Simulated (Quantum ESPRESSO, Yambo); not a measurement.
# A GW run on MgF2 (Sellaite) in Yambo, with inputs changed

What do changed inputs do to GW on MgF2 (Sellaite)?

Program: Yambo 5.3.0. Level of theory: PBE and many-body steps on it, plane waves. Results are calculated unless marked as measured.

### 1. The structure

Symmetry: P4_2/mnm, No. 136, tetragonal system. The conventional cell has a = 4.625 Å, b = 4.625 Å, c = 3.052 Å, α = 90.00°, β = 90.00°, γ = 90.00°. Nearest to Mg lie 6 F at 1.98 to 2.00 Å. Nearest to F lie 3 Mg at 1.98 to 2.00 Å. Farther neighbours and most contacts between anions are not listed.

Coordinates:

```
Mg F
1.0
     4.62500    0.00000    0.00000
     0.00000    4.62500    0.00000
     0.00000    0.00000    3.05200
Mg F
2 4
Direct
  0.00000 0.00000 0.00000
  0.50000 0.50000 0.50000
  0.30300 0.30300 0.00000
  0.19700 0.80300 0.50000
  0.69700 0.69700 0.00000
  0.80300 0.19700 0.50000
```

The cell and positions come from the Crystallography Open Database and are kept as given unless a step says otherwise.

### 2. Base

This step: Yambo 5.3.0; G0W0 on PBE, plane waves, norm-conserving pseudopotentials.

Now the one-shot GW correction: screening in the RPA, then the self-energy of the levels asked for.

The input, gw2.in:

```
HF_and_locXC
gw0
dyson
ppa
em1d
rim_cut
RandQpts= 1000000
RandGvec= 1 RL
EXXRLvcs= 76 Ry
VXCRLvcs= 304 Ry
Chimod= "HARTREE"
% BndsRnXp
 1 | 135 |
%
NGsBlkXp= 10 Ry
% LongDrXp
 1 | 1 | 1 |
%
% GbndRnge
 1 | 135 |
%
DysSolver= "n"
ExtendOut
PPAPntXp= 27.21138 eV
% QPkrange
 1 | 1 | 23 | 26 |
%
```

Command:

```console
> OMP_NUM_THREADS=1 mpirun -n 4 yambo -F gw2.in -J gw2 -C gw2 > gw2.log
```

What it wrote:

```text
 Yambo, version 5.3.0

 [02] CORE Variables Setup
 =========================

  [... cell, symmetries and grids as in the set-up ...]

  [02.05] Energies & Occupations
  ==============================

  [X] === General ===
  [X] Electronic Temperature                        :  0.000000  0.000000 [eV K]
  [X] Bosonic    Temperature                        :  0.000000  0.000000 [eV K]
  [X] Finite Temperature mode                       : no
  [X] El. density                                   :  0.73525E+24 [cm-3]
  [X] Fermi Level                                   :  2.412668 [eV]

  [X] === Gaps and Widths ===
  [X] Conduction Band Min                           :  7.151464 [eV]
  [X] Valence Band Max                              :  0.000000 [eV]
  [X] Filled Bands                                  :  24
  [X] Empty Bands                                   :   25  296
  [X] Direct Gap                                    :  7.151464 [eV]
  [X] Direct Gap localized at k                     :  1
  [X] Indirect Gap                                  :  7.151464 [eV]
  [X] Indirect Gap between kpts                     :  1  1
  [X] Last valence band width                       :  0.845480 [eV]
  [X] 1st conduction band width                     :  6.210616 [eV]

 [03] Transferred momenta grid and indexing
 ==========================================

 IBZ Q-points                                      :  21
 BZ  Q-points                                      :   64

 K/Q-points units:
 rlu = crystal or reduced units; cc = cartesian coordinates; iku = interal k-units

 Q [ 1]         [rlu]:  0.000000  0.000000  0.000000
 Q [ 2]         [rlu]:  0.000000  0.000000  0.250000
 Q [ 3]         [rlu]:  0.000000  0.000000 -0.500000
 Q [ 4]         [rlu]:  0.000000  0.250000  0.000000
 Q [ 5]         [rlu]:  0.000000  0.250000  0.250000
 Q [ 6]         [rlu]:  0.000000  0.250000 -0.500000
 Q [ 7]         [rlu]:  0.000000 -0.500000  0.000000
 Q [ 8]         [rlu]:  0.000000 -0.500000  0.250000
 Q [ 9]         [rlu]:  0.000000 -0.500000 -0.500000
 Q [10]         [rlu]:  0.250000  0.250000  0.000000
     [... 9 further rows ...]
 Q [20]         [rlu]: -0.250000  0.250000 -0.250000
 Q [21]         [rlu]: -0.250000  0.250000  0.500000

 [04] Coloumb potential Random Integration (RIM)
 ===============================================

  [04.01] RIM initialization
  ==========================

  * Diagonal components only detected *

  8 x (sBL volume)        :  0.070379 [a.u.]
  sBZ random points       :  1000000
  Points outside the sBZ  :   7992674
  RL volume               :  0.563034 [a.u.]
  Integrated volume       :  0.563551 [a.u.]

  [04.02] RIM integrals
  =====================

  Gamma point sphere radius             :  0.074891 [a.u.]
  Points outside the sphere             :   799783
  [Int_sBZ(q=0) 1/q^2]*(Vol_sBZ)^(-1/3) =:  7.529500
                                 should be <:  7.795600

  Summary of Coulomb integrals for non-metallic bands |Q|[au] RIM/Bare

  Q [1] 0.100000E-4 0.965865 * Q [4] 0.179725 0.947720
  Q [19] 0.254170 0.992136 * Q [10] 0.254170 0.991286
  Q [2] 0.272356 1.183800 * Q [5] 0.326311 1.093617
  Q [7] 0.359451 0.991474 * Q [11] 0.372532 1.055043
  Q [20] 0.372532 1.055038 * Q [13] 0.401878 0.995020
  Q [8] 0.450979 1.022924 * Q [14] 0.485473 1.016991
  Q [16] 0.508340 0.998172 * Q [3] 0.544711 1.045632
  Q [6] 0.573595 1.037236 * Q [17] 0.576704 1.008570
  Q [12] 0.601093 1.030719 * Q [21] 0.601093 1.031385
  Q [9] 0.652622 1.022178 * Q [15] 0.676917 1.019030
  Q [18] 0.745064 1.013318

 [WARNING] [Xp] User bands 1-135 break level degeneracy

 [05] Dipoles
 ============

  [05.01] Setup: observables and procedures
  =========================================

  [WARNING] [x,Vnl] slows the Dipoles computation. To neglect it rename the ns.kb_pp file

 [06] Dynamic Dielectric Matrix (PPA)
 ====================================

 [WR./gw2//ndb.pp]---------------------------------------------------------------
  Brillouin Zone Q/K grids (IBZ/BZ)                :   21   64   21   64
  RL vectors                                       :   6217 [WF]
  Coulomb cutoff potential                         : none
  Electronic Temperature                           :  0.000000 [K]
  Bosonic    Temperature                           :  0.000000 [K]
  PPA    diel. fun.  energies                      : Perdew, Burke & Ernzerhof(X)+Perdew, Burke & Ernzerhof(C)
  wavefunctions                                    : Perdew, Burke & Ernzerhof(X)+Perdew, Burke & Ernzerhof(C)
  Global Gauge                                     : length
  X matrix size                                    :  257
  X band range                                     :    1  135
  X e/h energy range                               : -1.000000 -1.000000 [eV]
  X Time ordering                                  : R
  X Hxc Kernel                                     : HARTREE
  X Drude frequency                                :  0.000000  0.000000
  X poles                                          :  100.0000 [o/o]
  RL vectors in the sum                            :   6217
  [r,Vnl] included                                 : yes
  Field direction                                  :  0.577350E-5  0.577350E-5  0.577350E-5
  BZ energy Double Grid                            : no
  BZ energy DbGd points                            : 0
  BZ Q point size factor                           : -1.000000
  X Optical Averaged directions                    : none

 [07] Local Exchange-Correlation + Non-Local Fock
 ================================================

 [VXC] Plane waves :   39381
 [EXS] Plane waves :   4937

 QP @ state[ 1 ] K range:  1  1
 QP @ state[ 1 ] b range:  23  26

 [xc] Functional : Perdew, Burke & Ernzerhof(X)+Perdew, Burke & Ernzerhof(C)
 [xc] LIBXC used to calculate xc functional
  PP Number of Atomic Species                      :  2
  NLCC RL compoments                               :   39381
  PP Number of Atomic Species                      :  2
  NLCC RL compoments                               :   39381

 [xc] E_xc :  -34.71706 [Ha]
      E_xc :  -69.43412 [Ry]

  Local XC kind (lXC) : Perdew, Burke & Ernzerhof(X)+Perdew, Burke & Ernzerhof(C)
  Non-Local XC kind (nlXC) : Hartree-Fock

  Corrections @ K [1] :  [eV]
 <23|nlXC|23> = -30.85452  0.13561E-16 <23|lXC|23> = -23.17976  0.000000
 <24|nlXC|24> = -31.03067  0.84255E-18 <24|lXC|24> = -23.22993  0.000000
 <25|nlXC|25> = -6.598233  0.18208E-18 <25|lXC|25> = -11.04286  0.000000
 <26|nlXC|26> = -5.042689  0.24037E-18 <26|lXC|26> = -10.20882 -0.18882E-15

 [08] Dyson equation: Newton solver
 ==================================

  [08.01] G0W0 (W PPA)
  ====================

  [  GW  ] Bands range     :    1  135
  [GW/PPA] G damping       :  0.100000 [eV]

  QP @ state[ 1 ] K range:  1  1
  QP @ state[ 1 ] b range:  23  26

   Sc/G bands                                       :    1  135
   Sc/G damping                                     :  0.100000 ev
   Sc bands terminator                              : no
   Sx RL components                                 :   4937

   QP @ state[ 1 ] K range                          :  1  1
   QP @ state[ 1 ] b range                          :  23  26
   GF energies kind                                 : Perdew, Burke & Ernzerhof(X)+Perdew, Burke & Ernzerhof(C)
   GF WF`s kind                                     : Perdew, Burke & Ernzerhof(X)+Perdew, Burke & Ernzerhof(C)
   Xs energies kind                                 : Perdew, Burke & Ernzerhof(X)+Perdew, Burke & Ernzerhof(C)
   Xs WF`s kind                                     : Perdew, Burke & Ernzerhof(X)+Perdew, Burke & Ernzerhof(C)

 [11] Game Over & Game summary
```

It took 5.4 min on 4 MPI ranks of Arm Neoverse V1, shared host; peak memory 2.8 GiB; 21 min of CPU time.

Numbers from this step:

| Property | Result |
| --- | --- |
| G0W0 gap on the points computed | 11.12 eV |
| starting gap on the mesh | 7.151 eV |
| k of the valence top | 0, 0, 0 |
| k of the conduction bottom | 0, 0, 0 |
| least direct G0W0 gap on the computed points | 11.12 eV |
| Z at the valence top | 0.8329 |
| Z at the conduction bottom | 0.8987 |

The gap on the mesh goes from 7.15 eV to 11.12 eV, a correction of +3.97 eV.

### 3. Scissors in G

gw7.in, as its differences from gw2.in of step 2:

```diff
@@ -27 +27,4 @@
 %
+% GfnQP_E
+ 0.5 | 1.0 | 1.0 |
+%
```

Command:

```console
> OMP_NUM_THREADS=1 mpirun -n 4 yambo -F gw7.in -J gw7,gw2_W -C gw7 > gw7.log
```

What it wrote:

```text
 Yambo, version 5.3.0

 [02] CORE Variables Setup
 =========================

  [... cell, symmetries and grids as in the set-up ...]

  [02.05] Energies & Occupations
  ==============================

  [X] === General ===
  [X] Electronic Temperature                        :  0.000000  0.000000 [eV K]
  [X] Bosonic    Temperature                        :  0.000000  0.000000 [eV K]
  [X] Finite Temperature mode                       : no
  [X] El. density                                   :  0.73525E+24 [cm-3]
  [X] Fermi Level                                   :  2.412668 [eV]

  [X] === Gaps and Widths ===
  [X] Conduction Band Min                           :  7.151464 [eV]
  [X] Valence Band Max                              :  0.000000 [eV]
  [X] Filled Bands                                  :  24
  [X] Empty Bands                                   :   25  296
  [X] Direct Gap                                    :  7.151464 [eV]
  [X] Direct Gap localized at k                     :  1
  [X] Indirect Gap                                  :  7.151464 [eV]
  [X] Indirect Gap between kpts                     :  1  1
  [X] Last valence band width                       :  0.845480 [eV]
  [X] 1st conduction band width                     :  6.210616 [eV]

 [03] Transferred momenta grid and indexing
 ==========================================

 IBZ Q-points                                      :  21
 BZ  Q-points                                      :   64

 K/Q-points units:
 rlu = crystal or reduced units; cc = cartesian coordinates; iku = interal k-units

 Q [ 1]         [rlu]:  0.000000  0.000000  0.000000
 Q [ 2]         [rlu]:  0.000000  0.000000  0.250000
 Q [ 3]         [rlu]:  0.000000  0.000000 -0.500000
[...]
[G+QP] Direct Gap localized at k                  :  1
  [G+QP] Indirect Gap                               :  7.651464 [eV]
  [G+QP] Indirect Gap between kpts                  :  1  1
  [G+QP] Last valence band width                    :  0.845480 [eV]
  [G+QP] 1st conduction band width                  :  6.210616 [eV]

  [coarse-grid] Minimum Bare Gap        [ev]:  7.151464
  [coarse-grid] Minimum Gap Correction  [ev]:  0.500000

  Eqp @ K [ 1]
  -70.89477 -70.89383 -37.69037 -37.69036 -37.66130 -37.66130 -37.65808 -37.65499
  -20.66337 -19.83669 -19.83669 -19.77196  -4.05874  -2.47654  -2.08227  -2.08227
  -1.897937 -1.868752 -1.224833 -1.224832 -0.737482 -0.327528 -0.327528  0.000000
[...]
Eqp @ K [ 2]
[...]
Eqp @ K [ 3]
[...]
Eqp @ K [ 8]
[...]
Eqp @ K [ 9]
[...]
[... 54 further rows ...]
   17.37468  18.01969  18.90069  20.07250  20.97675  23.66513  24.52170  25.18563
   26.76085  27.22890  27.70706  27.85212  28.99191  30.66480  31.10940  32.05386

 [06] Dipoles
 ============

  [06.01] Setup: observables and procedures
  =========================================

 [07] Dynamic Dielectric Matrix (PPA)
 ====================================

   Sc/G bands                                       :    1  135
   Sc/G damping                                     :  0.100000 ev
   Sc bands terminator                              : no
   Sx RL components                                 :   4937

   QP @ state[ 1 ] K range                          :  1  1
   QP @ state[ 1 ] b range                          :  23  26
   GF energies kind                                 : Perdew, Burke & Ernzerhof(X)+Perdew, Burke & Ernzerhof(C)+ user defined corrections @E
   GF WF`s kind                                     : Perdew, Burke & Ernzerhof(X)+Perdew, Burke & Ernzerhof(C)
   Xs energies kind                                 : Perdew, Burke & Ernzerhof(X)+Perdew, Burke & Ernzerhof(C)
   Xs WF`s kind                                     : Perdew, Burke & Ernzerhof(X)+Perdew, Burke & Ernzerhof(C)

 [12] Game Over & Game summary
```

Elapsed: 26 s, on 4 MPI ranks; peak memory 2.7 GiB.

Numbers from this step:

| Property | Result |
| --- | --- |
| G0W0 gap on the points computed | 11.16 eV |
| starting gap on the mesh | 7.151 eV |
| k of the valence top | 0, 0, 0 |
| k of the conduction bottom | 0, 0, 0 |
| least direct G0W0 gap on the computed points | 11.16 eV |
| Z at the valence top | 0.8331 |
| Z at the conduction bottom | 0.9010 |

The program's own table gives 11.207 eV, which is too large where the input levels are shifted: this version takes Σc at the unshifted level E₀, yet steps from the shifted one. The value above is the Newton step from E₀, E₀ + Z(Σc + Σx − Vxc), rebuilt from the printed columns.

### 4. Only filled bands in the screening

The input, gw8.in:

```
HF_and_locXC
gw0
dyson
ppa
em1d
rim_cut
RandQpts= 1000000
RandGvec= 1 RL
EXXRLvcs= 76 Ry
VXCRLvcs= 304 Ry
Chimod= "HARTREE"
% BndsRnXp
 1 | 24 |
%
NGsBlkXp= 10 Ry
% LongDrXp
 1 | 1 | 1 |
%
% GbndRnge
 1 | 135 |
%
DysSolver= "n"
ExtendOut
PPAPntXp= 27.21138 eV
% QPkrange
 1 | 1 | 23 | 26 |
%
```

Command:

```console
> OMP_NUM_THREADS=1 mpirun -n 4 yambo -F gw8.in -J gw8 -C gw8 > gw8.log
```

What it wrote:

```text
 Yambo, version 5.3.0

 [02] CORE Variables Setup
 =========================

  [... cell, symmetries and grids as in the set-up ...]

  [02.05] Energies & Occupations
  ==============================

  [X] === General ===
  [X] Electronic Temperature                        :  0.000000  0.000000 [eV K]
  [X] Bosonic    Temperature                        :  0.000000  0.000000 [eV K]
  [X] Finite Temperature mode                       : no
  [X] El. density                                   :  0.73525E+24 [cm-3]
  [X] Fermi Level                                   :  2.412668 [eV]

  [X] === Gaps and Widths ===
  [X] Conduction Band Min                           :  7.151464 [eV]
  [X] Valence Band Max                              :  0.000000 [eV]
  [X] Filled Bands                                  :  24
  [X] Empty Bands                                   :   25  296
  [X] Direct Gap                                    :  7.151464 [eV]
  [X] Direct Gap localized at k                     :  1
  [X] Indirect Gap                                  :  7.151464 [eV]
  [X] Indirect Gap between kpts                     :  1  1
  [X] Last valence band width                       :  0.845480 [eV]
  [X] 1st conduction band width                     :  6.210616 [eV]

 [03] Transferred momenta grid and indexing
 ==========================================

 IBZ Q-points                                      :  21
 BZ  Q-points                                      :   64

 K/Q-points units:
 rlu = crystal or reduced units; cc = cartesian coordinates; iku = interal k-units

 Q [ 1]         [rlu]:  0.000000  0.000000  0.000000
 Q [ 2]         [rlu]:  0.000000  0.000000  0.250000
 Q [ 3]         [rlu]:  0.000000  0.000000 -0.500000
[...]
================================================

 [VXC] Plane waves :   39381
 [EXS] Plane waves :   4937

 QP @ state[ 1 ] K range:  1  1
 QP @ state[ 1 ] b range:  23  26

 [xc] Functional : Perdew, Burke & Ernzerhof(X)+Perdew, Burke & Ernzerhof(C)
 [xc] LIBXC used to calculate xc functional
  PP Number of Atomic Species                      :  2
  NLCC RL compoments                               :   39381
  PP Number of Atomic Species                      :  2
  NLCC RL compoments                               :   39381

 [xc] E_xc :  -34.71706 [Ha]
      E_xc :  -69.43412 [Ry]

  Local XC kind (lXC) : Perdew, Burke & Ernzerhof(X)+Perdew, Burke & Ernzerhof(C)
  Non-Local XC kind (nlXC) : Hartree-Fock

  Corrections @ K [1] :  [eV]
 <23|nlXC|23> = -30.85452  0.13561E-16 <23|lXC|23> = -23.17976  0.000000
 <24|nlXC|24> = -31.03067  0.84255E-18 <24|lXC|24> = -23.22993  0.000000
 <25|nlXC|25> = -6.598233  0.18208E-18 <25|lXC|25> = -11.04286  0.000000
 <26|nlXC|26> = -5.042689  0.24037E-18 <26|lXC|26> = -10.20882 -0.18882E-15

 [08] Dyson equation: Newton solver
 ==================================

  [08.01] G0W0 (W PPA)
  ====================

  [  GW  ] Bands range     :    1  135
  [GW/PPA] G damping       :  0.100000 [eV]

  QP @ state[ 1 ] K range:  1  1
  QP @ state[ 1 ] b range:  23  26

   Sc/G bands                                       :    1  135
   Sc/G damping                                     :  0.100000 ev
   Sc bands terminator                              : no
   Sx RL components                                 :   4937

   QP @ state[ 1 ] K range                          :  1  1
   QP @ state[ 1 ] b range                          :  23  26
   GF energies kind                                 : Perdew, Burke & Ernzerhof(X)+Perdew, Burke & Ernzerhof(C)
   GF WF`s kind                                     : Perdew, Burke & Ernzerhof(X)+Perdew, Burke & Ernzerhof(C)
   Xs energies kind                                 : Perdew, Burke & Ernzerhof(X)+Perdew, Burke & Ernzerhof(C)
   Xs WF`s kind                                     : Perdew, Burke & Ernzerhof(X)+Perdew, Burke & Ernzerhof(C)

 [11] Game Over & Game summary
```

Elapsed: 25 s, on 4 MPI ranks; peak memory 2.7 GiB.

The run ended normally, though the input holds a fault or crude settings.

The fault put into this input: only filled bands in the screening.

### 5. Side by side

Times are wall times on 4 MPI ranks of Arm Neoverse V1, shared host, good to a factor of about two.

```csv
run,mesh,bands,screening cutoff (eV),DFT gap (eV),gap on the mesh (eV),direct (eV),time
base,4×4×4,135,136.1,7.151,11.117,11.117,5.4 min
scissors in G,4×4×4,135,136.1,7.151,11.158,11.158,26 s
```

### 6. Results

```json
{
  "base": "11.117 eV",
  "scissors in G": "11.158 eV",
  "known limits": "not at the basis limit; coarse k mesh"
}
```

**Reading.** Scissors in G: +0.041 eV against base (keys changed: GfnQP_E). Bands and cutoff are finite, so the gap is not at the basis limit. The miss can reach some tenths of an eV and take either sign; the mesh is an error of its own. In the G0W0 runs levels were corrected at 1 k point alone, so a gap called «on the mesh» is the least over those, and an edge elsewhere would be missed. The 4×4×4 mesh is coarse for this cell, which bears on the long-range parts of exchange and screening.

[Paths, hosts, dates, memory and timing lines, banners, echoed tables and standing remarks are left out of the program output.]

[Logs are printed without paths, hosts, clocks, repeated set-up lines and the standing remarks that a program may print on its own settings, such as how far it seeks lower states.]

[Runs of the session that timed out or met a known fault of the program may be left out.]

[Hosts, paths, dates, database ids (printed as entryN), source tags and the programs' standing remarks are cut or masked in the printed files.]

[This study's Quantum ESPRESSO runs used version 7.5.]
